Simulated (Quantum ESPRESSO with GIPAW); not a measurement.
# Polymorphs of Al(OH)3 and their 1H parameters

All values are calculated: GIPAW with PBEsol, plane-wave PAW files from pslibrary 1.0.0 recipes, without spin-orbit coupling (Quantum ESPRESSO with GIPAW, a patched development version). Shifts follow from reference lines fitted to measured solids with this functional and these files. 1H: δ = (29.71 − σ) / 1.204, zero at TMS, fitted to 11 measured values, from Ca(BH4)2, Ca(OH)2, CsH2PO4, LiBH4, LiH, MgH2, NaH, NaOH and NH4H2PO4, with a scatter of 0.61 ppm r.m.s., with σ taken with the shape term of a sphere. Kinds of site that fitted badly were split off after the misses were seen, so the scatter is that of the points kept. Spans are on the shift scale, from tensors without the shape term.

Some cells are computed entries of the Materials Project and may be hypothetical forms.

2 structures of Al(OH)3 from crystal databases, some of which may be hypothetical or stable only far from ambient conditions:

| form | space group | atoms in the primitive cell | its edges (Å) | geometry | H sites |
| --- | --- | --- | --- | --- | --- |
| A | P-1 | 14 | 5.04, 5.09, 5.36 | atoms relaxed | bound to O, H bond to O at 1.83 Å (2 atoms); bound to O, H bond to O at 2.36 Å (2 atoms); bound to O, H bond to O at 2.26 Å (2 atoms) |
| B | Cm | 14 | 5.17, 5.17, 4.79 | atoms relaxed | bound to O, H bond to O at 1.93 Å (2 atoms); bound to O, H bond to O at 2.11 Å (1 atom); bound to O (1 atom); bound to O (2 atoms) |

One of them gives these 1H lines:

| δ_iso (ppm) | relative area | span (ppm) |
| --- | --- | --- |
| 3.93 | 2 | 18.90 |
| 3.26 | 1 | 16.57 |
| 2.56 | 1 | 13.40 |
| 1.71 | 2 | 12.67 |

Simulated spectrum: 1H MAS at 100 kHz, 20 T (851.5 MHz), lines broadened by 0.5 ppm; rigid lattice, with dipolar and J couplings left out. Lines over 1.5 % of the strongest (ppm: area): 3.93: 1.00, 3.26: 0.50, 2.56: 0.50, 1.71: 1.00.

Q: Which of the structures gives this set of lines?

Form B (Cm). The calculated lines of all forms:

| form | δ_iso (ppm) | relative area | span (ppm) |
| --- | --- | --- | --- |
| A | 4.88 | 1 | 22.01 |
| A | 2.79 | 1 | 13.54 |
| A | 1.45 | 1 | 13.54 |
| B | 3.93 | 2 | 18.90 |
| B | 3.26 | 1 | 16.57 |
| B | 2.56 | 1 | 13.40 |
| B | 1.71 | 2 | 12.67 |

What tells it apart: from A, the number of sites (4 against 3).

Wall times in the study that this comes from, which may hold more runs than are used here (PBEsol, AlH3O3, 14 atoms, cutoff 55 Ry), on shared hosts:

| program | run | k-mesh | hardware | wall time |
| --- | --- | --- | --- | --- |
| Quantum ESPRESSO's pw.x | SCF | 4×4×4 | 4 MPI ranks of Arm Neoverse N1 | 2.2 min |
| Quantum ESPRESSO's gipaw.x | NMR shieldings | 4×4×4 | 4 MPI ranks of Arm Neoverse N1 | 14 min |
| Quantum ESPRESSO's pw.x | SCF | 4×5×4 | 4 MPI ranks of Arm Neoverse V1 | 2.4 min |
| Quantum ESPRESSO's gipaw.x | NMR shieldings | 4×5×4 | 4 MPI ranks of Arm Neoverse V1 | 15 min |

Each time is that of one step. Some steps read the files of earlier runs, which need not all be listed here.

[Hosts, paths, dates, database ids (printed as entryN), source tags and the programs' standing remarks are cut or masked in the printed files.]

[This study's Quantum ESPRESSO runs used a patched development version (8.0dev).]
